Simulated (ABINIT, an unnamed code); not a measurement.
# How the form of the self-energy moves the gap of Cu2WS4 (P-42m)

Aim: compare treatments of exchange, screening and correlation for the gap of Cu2WS4 (P-42m).

Method: LDA and many-body steps on it, plane waves, in ABINIT 10.8.3.

In doubt: a PseudoDojo file used here is known to give poor structures and forces, which bears on pressures, cells, forces and phonons.

### 1. The starting structure

The structure is tetragonal, space group P-42m (No. 111). The conventional cell has a = 5.414 Å, b = 5.414 Å, c = 5.484 Å, α = 90.00°, β = 90.00°, γ = 90.00°. Cu has 4 S at 2.31 Å nearest. W has 4 S at 2.23 Å nearest. Nearest to S lie 1 W at 2.23 Å and 2 Cu at 2.31 Å. Farther neighbours and most contacts between anions are not listed.

The cell and positions are those that the Materials Project relaxed with its own functionals (PBE, PBE+U or r2SCAN), kept fixed. Spin-orbit coupling is left out unless a step names it.

### 2. Empty states on the mesh, 2×2×2 mesh, 403 bands

This step: ABINIT 10.8.3; DFT, LDA, plane waves, norm-conserving pseudopotentials.

The sums over transitions need many empty states on a uniform mesh; this step solves for them.

Input file run.abi:

```
acell 3*1.0 Angstrom
rprim 
  5.414008660000 0.000000000000 0.000000000000
  0.000000000000 5.414008660000 0.000000000000
  0.000000000000 0.000000000000 5.483928590000
ntypat 3
znucl 29 74 16
natom 7
typat 1 1 2 3 3 3 3
xred 
  0.000000000000 0.500000000000 0.000000000000
  0.500000000000 0.000000000000 0.000000000000
  0.000000000000 0.000000000000 0.000000000000
  0.238152940000 0.761847060000 0.235190380000
  0.761847060000 0.761847060000 0.764809620000
  0.238152940000 0.238152940000 0.764809620000
  0.761847060000 0.238152940000 0.235190380000
pp_dirpath "pseudos"
pseudos "Cu.upf, W.upf, S.upf"
ecut 38
ngkpt 2 2 2
nshiftk 1
shiftk 0 0 0
kptopt 1
chksymbreak 0
iscf -2
irdden 1
istwfk *1
nband 403
nbdbuf 36
tolwfr 1e-09
nstep 60
prtvol 0
indata_prefix "in"
outdata_prefix "out"
tmpdata_prefix "tmp"
```

Run with:

```
> OMP_NUM_THREADS=1 mpirun -n 4 abinit run.abi > log
```

Numbers of over 12 decimals in the logs are rounded to 6 here.

The program printed:

```text
.Version 10.8.3 of ABINIT. v10.8.2 released Aug 2026.

 Symmetries : space group P-4 2 m (#111); Bravais tP (primitive tetrag.)
[... echo of the input left out ...]
== DATASET  1 ==================================================================
-   mpi_nproc: 4, omp_nthreads: 1 (-1 if OMP is not activated)

--- !DatasetInfo
iteration_state: {dtset: 1, }
dimensions: {natom: 7, nkpt: 6, mband: 403, nsppol: 1, nspinor: 1, nspden: 1, mpw: 12168, }
cutoff_energies: {ecut:  38.0, pawecutdg:  -1.0, }
[...]
3.40816    3.41433    3.41433    3.41731    3.44413    3.44428    3.44440    3.45246
   3.45531    3.45533    3.45592    3.46407    3.48025    3.48034    3.49878    3.50003
   3.52530    3.52769    3.54475
 prteigrs : prtvol=0 or 1, do not print more k-points.

== END DATASET(S) ==============================================================
================================================================================

 -outvars: echo values of variables after computation  --------
            nband         403
             nkpt           6
          spgroup         111
 [... the other variables as echoed above ...]

 Calculation completed.
```

Run time: 13 min. Hardware: 4 MPI ranks of Intel Xeon 6975P-C (Granite Rapids), shared host; peak memory 0.88 GiB.

Numbers from this step:

| Quantity | Value |
| --- | --- |
| gap | 1.373 eV |
| k of the valence top | 0.5, 0.5, 0.5 |
| k of the conduction bottom | 0.5, 0, 0 |
| least direct gap | 1.735 eV |
| k points computed | 6 |
| lowest point of the top converged band, above the valence top | 85.3806 eV |

On this mesh the gap is 1.373 eV.

The density comes from a self-consistent run that is not shown.

### 3. Screening, 2×2×2 mesh, 172 bands, screening to 141.5 eV

The RPA dielectric matrix is built and inverted for each q.

This step: RPA screening on LDA, plane waves, norm-conserving pseudopotentials.

Edit run.abi of step 2 so:

```diff
@@ -25,10 +25,11 @@
 chksymbreak 0
-iscf -2
-irdden 1
 istwfk *1
-nband 403
-nbdbuf 36
-tolwfr 1e-09
-nstep 60
-prtvol 0
+occopt 1
+irdwfk 1
+optdriver 3
+nband 172
+ecuteps 5.2
+inclvkb 2
+awtr 1
+symchi 1
 indata_prefix "in"
```

The program printed:

```text
.Version 10.8.3 of ABINIT. v10.8.2 released Aug 2026.

 Symmetries : space group P-4 2 m (#111); Bravais tP (primitive tetrag.)
[... echo of the input left out ...]
== DATASET  1 ==================================================================
-   mpi_nproc: 4, omp_nthreads: 1 (-1 if OMP is not activated)

--- !DatasetInfo
iteration_state: {dtset: 1, }
dimensions: {natom: 7, nkpt: 6, mband: 172, nsppol: 1, nspinor: 1, nspden: 1, mpw: 12168, }
cutoff_energies: {ecut:  38.0, pawecutdg:  -1.0, }
electrons: {nelect:   7.60000000E+01, charge:   0.00000000E+00, occopt:   1.00000000E+00, tsmear:   1.00000000E-02, }

 SCREENING: Calculation of the susceptibility and dielectric matrices

 Based on a program developped by R.W. Godby, V. Olevano, G. Onida, and L. Reining.
 Incorporated in ABINIT by V. Olevano, G.-M. Rignanese, and M. Torrent.
.Using double precision arithmetic ; gwpc =  8

[... cell and pseudopotentials left out ...]
--------------------------------------------------------------------------------

 ==== K-mesh for the wavefunctions ====
 Number of points in the irreducible wedge :     6
[... list of points left out ...]
 Together with  8 symmetry operations and time-reversal symmetry
 yields     8 points in the full Brillouin Zone.

 ==== Q-mesh for the screening function ====
 Number of points in the irreducible wedge :     6
[... list of points left out ...]
 Together with  8 symmetry operations and time-reversal symmetry
 yields     8 points in the full Brillouin Zone.

 setmesh: FFT mesh size selected  =    40x   40x   40
          total number of points  =        64000

 vcoul_init : cutoff-mode = AUXILIARY_FUNCTION
 q-points for optical limit:   1
     1)      0.000010    0.000020    0.000030

- screening: taking advantage of time-reversal symmetry
- Maximum band index for partially occupied states nbvw = 38
- Remaining bands to be divided among processors   nbcw = 134
- Number of bands treated by each node ~33

 Number of electrons calculated from density =   76.0000; Expected =   76.0000
 average of density, n =  0.070063
 r_s =    1.5048
 omega_plasma =   25.5328 [eV]

 calculating chi0 at frequencies [eV] :
  1    0.000000E+00    0.000000E+00
  2    0.000000E+00    2.553285E+01

--------------------------------------------------------------------------------
  q-point number  1        q = ( 0.000000, 0.000000, 0.000000) [r.l.u.]
--------------------------------------------------------------------------------
[... chi0 elements left out ...]
 For q-point:  0.000010 0.000020 0.000030
  dielectric constant =   4.9426
  dielectric constant without local fields =   7.3640

  Average fulfillment of the sum rule on Im[epsilon] for q-point    1 :     45.90  [%]
[... wings left out ...]
  q-point number  2        q = ( 0.500000, 0.000000, 0.000000) [r.l.u.]
--------------------------------------------------------------------------------
[... chi0 elements left out ...]
  Average fulfillment of the sum rule on Im[epsilon] for q-point    2 :     50.32  [%]

 [... 4 further q-points ...]
```

It took 2.9 min on 4 MPI ranks; peak memory 3 GiB.

This step gave:

```yaml
eps_infinity_with_local_fields_on_this_mesh_along_the_program_s_q_direction: 4.943
the_same_without_local_fields: 7.364
plasma_frequency: 25.53 eV
plane_waves_in_the_screening_matrix: 619
```

Local fields lower ε∞ by 33 %. On a Γ-centred mesh this coarse the value itself is usually too large, while a short band sum pulls it down.

### 4. G0W0, Godby-Needs plasmon pole

The self-energy is evaluated for the states that the input lists, and the levels follow from it, in one-shot runs by the linearised quasiparticle equation.

This step: G0W0 on LDA, plane waves, norm-conserving pseudopotentials.

Edit run.abi of step 3 so:

```diff
@@ -28,8 +28,19 @@
 irdwfk 1
-optdriver 3
+optdriver 4
 nband 172
+gwcalctyp 0
+ecutsigx 38
+symsigma 1
+nkptgw 3
+kptgw 
+  0.5000000000 0.5000000000 0.5000000000
+  0.5000000000 0.0000000000 0.0000000000
+  0.0000000000 0.0000000000 0.0000000000
+bdgw 
+  36 40
+  37 40
+  36 40
 ecuteps 5.2
-inclvkb 2
-awtr 1
-symchi 1
+irdscr 1
+ppmodel 1
 indata_prefix "in"
```

The program printed:

```text
.Version 10.8.3 of ABINIT. v10.8.2 released Aug 2026.

 Symmetries : space group P-4 2 m (#111); Bravais tP (primitive tetrag.)
[... echo of the input left out ...]
== DATASET  1 ==================================================================
-   mpi_nproc: 4, omp_nthreads: 1 (-1 if OMP is not activated)

--- !DatasetInfo
iteration_state: {dtset: 1, }
dimensions: {natom: 7, nkpt: 6, mband: 172, nsppol: 1, nspinor: 1, nspden: 1, mpw: 12168, }
cutoff_energies: {ecut:  38.0, pawecutdg:  -1.0, }
electrons: {nelect:   7.60000000E+01, charge:   0.00000000E+00, occopt:   1.00000000E+00, tsmear:   1.00000000E-02, }

 SIGMA: Calculation of the GW corrections

 Based on a program developped by R.W. Godby, V. Olevano, G. Onida, and L. Reining.
 Incorporated in ABINIT by V. Olevano, G.-M. Rignanese, and M. Torrent.
.Using double precision arithmetic ; gwpc =  8

[... cell and pseudopotentials left out ...]
--------------------------------------------------------------------------------

 ==== K-mesh for the wavefunctions ====
 Number of points in the irreducible wedge :     6
[... list of points left out ...]
 Together with  8 symmetry operations and time-reversal symmetry
 yields     8 points in the full Brillouin Zone.

 ==== Q-mesh for screening function ====
 Number of points in the irreducible wedge :     6
[... list of points left out ...]
 Together with  8 symmetry operations and time-reversal symmetry
 yields     8 points in the full Brillouin Zone.

 vcoul_init : cutoff-mode = AUXILIARY_FUNCTION
 q-points for optical limit:   1
     1)      0.000010    0.000020    0.000030
 setmesh: FFT mesh size selected  =    60x   60x   60
          total number of points  =       216000

 Number of electrons calculated from density =   76.0000; Expected =   76.0000
 average of density, n =  0.070063
 r_s =    1.5048
 omega_plasma =   25.5328 [eV]

 === KS Band Gaps ===
  >>>> For spin  1
   Minimum direct gap =   1.7352 [eV], located at k-point      :   0.5000  0.0000  0.0000
   Fundamental gap    =   1.3733 [eV], Top of valence bands at :   0.5000  0.5000  0.5000
                                       Bottom of conduction at :   0.5000  0.0000  0.0000
 SIGMA fundamental parameters:
 PLASMON POLE MODEL  1
 number of plane-waves for SigmaX                12149
 number of plane-waves for SigmaC and W            619
 number of plane-waves for wavefunctions         12149
 number of bands                                   172
 number of independent spin polarizations            1
 number of spinorial components                      1
 number of k-points in IBZ                           6
 number of q-points in IBZ                           6
 number of symmetry operations                       8
 number of k-points in BZ                            8
 number of q-points in BZ                            8
 number of frequencies for dSigma/dE                 9
 frequency step for dSigma/dE [eV]                0.25
 number of omega for Sigma on real axis              0
 max omega for Sigma on real axis  [eV]           0.00
 zcut for avoiding poles [eV]                     0.10

 EPSILON^-1 parameters (SCR file):
 dimension of the eps^-1 matrix on file            619
 dimension of the eps^-1 matrix used               619
 number of plane-waves for wavefunctions         12149
 number of bands                                   172
 number of q-points in IBZ                           6
 number of frequencies                               2
 number of real frequencies                          1
 number of imag frequencies                          1

 matrix elements of self-energy operator (all in [eV])

 Perturbative Calculation

--- !SelfEnergy_ee
iteration_state: {dtset: 1, }
kpoint     : [   0.500,    0.500,    0.500, ]
spin       : 1
KS_gap     :    2.184
QP_gap     :    3.523
Delta_QP_KS:    1.340
data: !SigmaeeData |
     Band     E0 <VxcDFT>   SigX SigC(E0)      Z dSigC/dE  Sig(E)    E-E0       E
       36   3.515 -19.428 -23.314   3.564   0.756  -0.323 -19.671  -0.243   3.271
       37   3.515 -19.428 -23.314   3.564   0.756  -0.323 -19.671  -0.243   3.271
       38   3.524 -21.296 -25.545   4.024   0.753  -0.328 -21.465  -0.169   3.354
       39   5.707 -17.164 -13.204  -2.456   0.778  -0.285 -15.994   1.170   6.878
       40   5.717 -15.565 -11.200  -2.840   0.781  -0.281 -14.374   1.190   6.908

--- !SelfEnergy_ee
iteration_state: {dtset: 1, }
kpoint     : [   0.500,    0.000,    0.000, ]
spin       : 1
KS_gap     :    1.735
QP_gap     :    3.164
Delta_QP_KS:    1.429
data: !SigmaeeData |
     Band     E0 <VxcDFT>   SigX SigC(E0)      Z dSigC/dE  Sig(E)    E-E0       E
       37   3.056 -20.041 -24.382   4.052   0.752  -0.329 -20.258  -0.217   2.839
[...]
--- !SelfEnergy_ee
iteration_state: {dtset: 1, }
kpoint     : [   0.000,    0.000,    0.000, ]
spin       : 1
KS_gap     :    1.966
QP_gap     :    3.422
Delta_QP_KS:    1.455
data: !SigmaeeData |
     Band     E0 <VxcDFT>   SigX SigC(E0)      Z dSigC/dE  Sig(E)    E-E0       E
[...]
38   3.097 -21.749 -26.254   4.364   0.748  -0.337 -21.854  -0.106   2.991
       39   5.063 -17.274 -12.934  -2.614   0.782  -0.279 -15.925   1.349   6.413
       40   5.239 -19.478 -15.276  -2.366   0.777  -0.286 -18.050   1.427   6.666

== END DATASET(S) ==============================================================
================================================================================

 -outvars: echo values of variables after computation  --------
           etotal      0.0000000000E+00
            nband         172
             nkpt           6
          spgroup         111
 [... the other variables as echoed above ...]

 Calculation completed.
```

Elapsed: 55 s, on 4 MPI ranks; peak memory 2.2 GiB; 3.6 min of CPU time.

Numbers from this step:

```yaml
g0w0_gap_on_the_points_computed: 2.716 eV
starting_gap_on_the_mesh: 1.373 eV
k_of_the_valence_top: 0.5, 0.5, 0.5
k_of_the_conduction_bottom: 0.5, 0, 0
z_at_the_valence_top: 0.753
z_at_the_conduction_bottom: 0.785
least_direct_g0w0_gap_on_the_computed_points: 3.164 eV
```

The gap on the mesh goes from 1.37 eV to 2.72 eV, a correction of +1.34 eV.

### 5. G0W0, Engel-Farid plasmon pole

Edit run.abi of step 4 so:

```diff
@@ -44,3 +44,3 @@
 irdscr 1
-ppmodel 1
+ppmodel 4
 indata_prefix "in"
```

The program printed:

```text
.Version 10.8.3 of ABINIT. v10.8.2 released Aug 2026.

 Symmetries : space group P-4 2 m (#111); Bravais tP (primitive tetrag.)
[... echo of the input left out ...]
== DATASET  1 ==================================================================
-   mpi_nproc: 4, omp_nthreads: 1 (-1 if OMP is not activated)

--- !DatasetInfo
iteration_state: {dtset: 1, }
dimensions: {natom: 7, nkpt: 6, mband: 172, nsppol: 1, nspinor: 1, nspden: 1, mpw: 12168, }
cutoff_energies: {ecut:  38.0, pawecutdg:  -1.0, }
electrons: {nelect:   7.60000000E+01, charge:   0.00000000E+00, occopt:   1.00000000E+00, tsmear:   1.00000000E-02, }

 SIGMA: Calculation of the GW corrections

 Based on a program developped by R.W. Godby, V. Olevano, G. Onida, and L. Reining.
 Incorporated in ABINIT by V. Olevano, G.-M. Rignanese, and M. Torrent.
.Using double precision arithmetic ; gwpc =  8

[... cell and pseudopotentials left out ...]
--------------------------------------------------------------------------------

 ==== K-mesh for the wavefunctions ====
 Number of points in the irreducible wedge :     6
[... list of points left out ...]
 Together with  8 symmetry operations and time-reversal symmetry
 yields     8 points in the full Brillouin Zone.

 ==== Q-mesh for screening function ====
 Number of points in the irreducible wedge :     6
[... list of points left out ...]
 Together with  8 symmetry operations and time-reversal symmetry
 yields     8 points in the full Brillouin Zone.

 vcoul_init : cutoff-mode = AUXILIARY_FUNCTION
 q-points for optical limit:   1
     1)      0.000010    0.000020    0.000030
 setmesh: FFT mesh size selected  =    60x   60x   60
          total number of points  =       216000

 Number of electrons calculated from density =   76.0000; Expected =   76.0000
[...]
number of plane-waves for wavefunctions         12149
 number of bands                                   172
 number of q-points in IBZ                           6
 number of frequencies                               2
 number of real frequencies                          1
 number of imag frequencies                          1

 matrix elements of self-energy operator (all in [eV])

 Perturbative Calculation

--- !SelfEnergy_ee
iteration_state: {dtset: 1, }
kpoint     : [   0.500,    0.500,    0.500, ]
spin       : 1
KS_gap     :    2.184
QP_gap     :    3.553
Delta_QP_KS:    1.369
data: !SigmaeeData |
     Band     E0 <VxcDFT>   SigX SigC(E0)      Z dSigC/dE  Sig(E)    E-E0       E
       36   3.515 -19.428 -23.314   3.506   0.777  -0.286 -19.723  -0.295   3.219
       37   3.515 -19.428 -23.314   3.506   0.777  -0.286 -19.723  -0.295   3.219
       38   3.524 -21.296 -25.545   3.996   0.778  -0.286 -21.493  -0.197   3.327
[...]
--- !SelfEnergy_ee
iteration_state: {dtset: 1, }
kpoint     : [   0.500,    0.000,    0.000, ]
spin       : 1
KS_gap     :    1.735
QP_gap     :    3.231
Delta_QP_KS:    1.495
data: !SigmaeeData |
     Band     E0 <VxcDFT>   SigX SigC(E0)      Z dSigC/dE  Sig(E)    E-E0       E
[...]
--- !SelfEnergy_ee
iteration_state: {dtset: 1, }
kpoint     : [   0.000,    0.000,    0.000, ]
spin       : 1
KS_gap     :    1.966
QP_gap     :    3.471
Delta_QP_KS:    1.504
data: !SigmaeeData |
     Band     E0 <VxcDFT>   SigX SigC(E0)      Z dSigC/dE  Sig(E)    E-E0       E
[...]
39   5.063 -17.274 -12.934  -2.608   0.798  -0.252 -15.891   1.384   6.447
       40   5.239 -19.478 -15.276  -2.314   0.796  -0.256 -17.974   1.504   6.743

== END DATASET(S) ==============================================================
================================================================================

 -outvars: echo values of variables after computation  --------
           etotal      0.0000000000E+00
            nband         172
             nkpt           6
          spgroup         111
 [... the other variables as echoed above ...]

 Calculation completed.
```

The job ended after 28 s (4 MPI ranks; peak memory 2 GiB; 1.9 min of CPU time).

Numbers from this step:

```yaml
g0w0_gap_on_the_points_computed: 2.75 eV
starting_gap_on_the_mesh: 1.373 eV
k_of_the_valence_top: 0.5, 0.5, 0.5
k_of_the_conduction_bottom: 0.5, 0, 0
z_at_the_valence_top: 0.778
z_at_the_conduction_bottom: 0.801
least_direct_g0w0_gap_on_the_computed_points: 3.23 eV
```

Against G0W0 in ABINIT (2×2×2 mesh, 172 bands, screening to 141.5 eV, Godby-Needs plasmon pole), the gap moves by +0.034 eV.

### 6. G0W0, Hybertsen-Louie plasmon pole

Edit run.abi of step 5 so:

```diff
@@ -44,3 +44,3 @@
 irdscr 1
-ppmodel 4
+ppmodel 2
 indata_prefix "in"
```

The program printed:

```text
.Version 10.8.3 of ABINIT. v10.8.2 released Aug 2026.

 Symmetries : space group P-4 2 m (#111); Bravais tP (primitive tetrag.)
[... echo of the input left out ...]
== DATASET  1 ==================================================================
-   mpi_nproc: 4, omp_nthreads: 1 (-1 if OMP is not activated)

--- !DatasetInfo
iteration_state: {dtset: 1, }
dimensions: {natom: 7, nkpt: 6, mband: 172, nsppol: 1, nspinor: 1, nspden: 1, mpw: 12168, }
cutoff_energies: {ecut:  38.0, pawecutdg:  -1.0, }
[...]
Band     E0 <VxcDFT>   SigX SigC(E0)      Z dSigC/dE  Sig(E)    E-E0       E
[...]
39   5.063 -17.274 -12.934  -2.763   0.852  -0.174 -15.931   1.343   6.407
       40   5.239 -19.478 -15.276  -2.462   0.850  -0.176 -17.999   1.479   6.718

== END DATASET(S) ==============================================================
================================================================================

 -outvars: echo values of variables after computation  --------
           etotal      0.0000000000E+00
            nband         172
             nkpt           6
          spgroup         111
 [... the other variables as echoed above ...]

 Calculation completed.
```

Run time: 53 s. Hardware: 4 MPI ranks; peak memory 2.1 GiB.

This step gave:

| Quantity | Value |
| --- | --- |
| G0W0 gap on the points computed | 2.981 eV |
| starting gap on the mesh | 1.373 eV |
| k of the valence top | 0.5, 0.5, 0.5 |
| k of the conduction bottom | 0.5, 0, 0 |
| least direct G0W0 gap on the computed points | 3.443 eV |

Against G0W0 in ABINIT (2×2×2 mesh, 172 bands, screening to 141.5 eV, Godby-Needs plasmon pole), the gap moves by +0.265 eV.

(Continued in part 2 of 2.)

[Paths, hosts, dates, memory and timing lines, banners, echoed tables and standing remarks are left out of the program output.]

[Logs are printed without paths, hosts, clocks, repeated set-up lines and the standing remarks that a program may print on its own settings, such as how far it seeks lower states.]

[Runs of the session that timed out or met a known fault of the program may be left out.]

[Hosts, paths, dates, database ids (printed as entryN), source tags and the programs' standing remarks are cut or masked in the printed files.]

[G0W0 gaps are taken among the corrected bands and points alone; a level outside them can change the order at an edge.]

[Where the unnamed code stands beside ABINIT at settings called matched, ABINIT's density can come from a denser mesh and the files from another edition; pairs whose starting gaps differed by over 0.03 eV were left out, so agreement reads better than it is.]
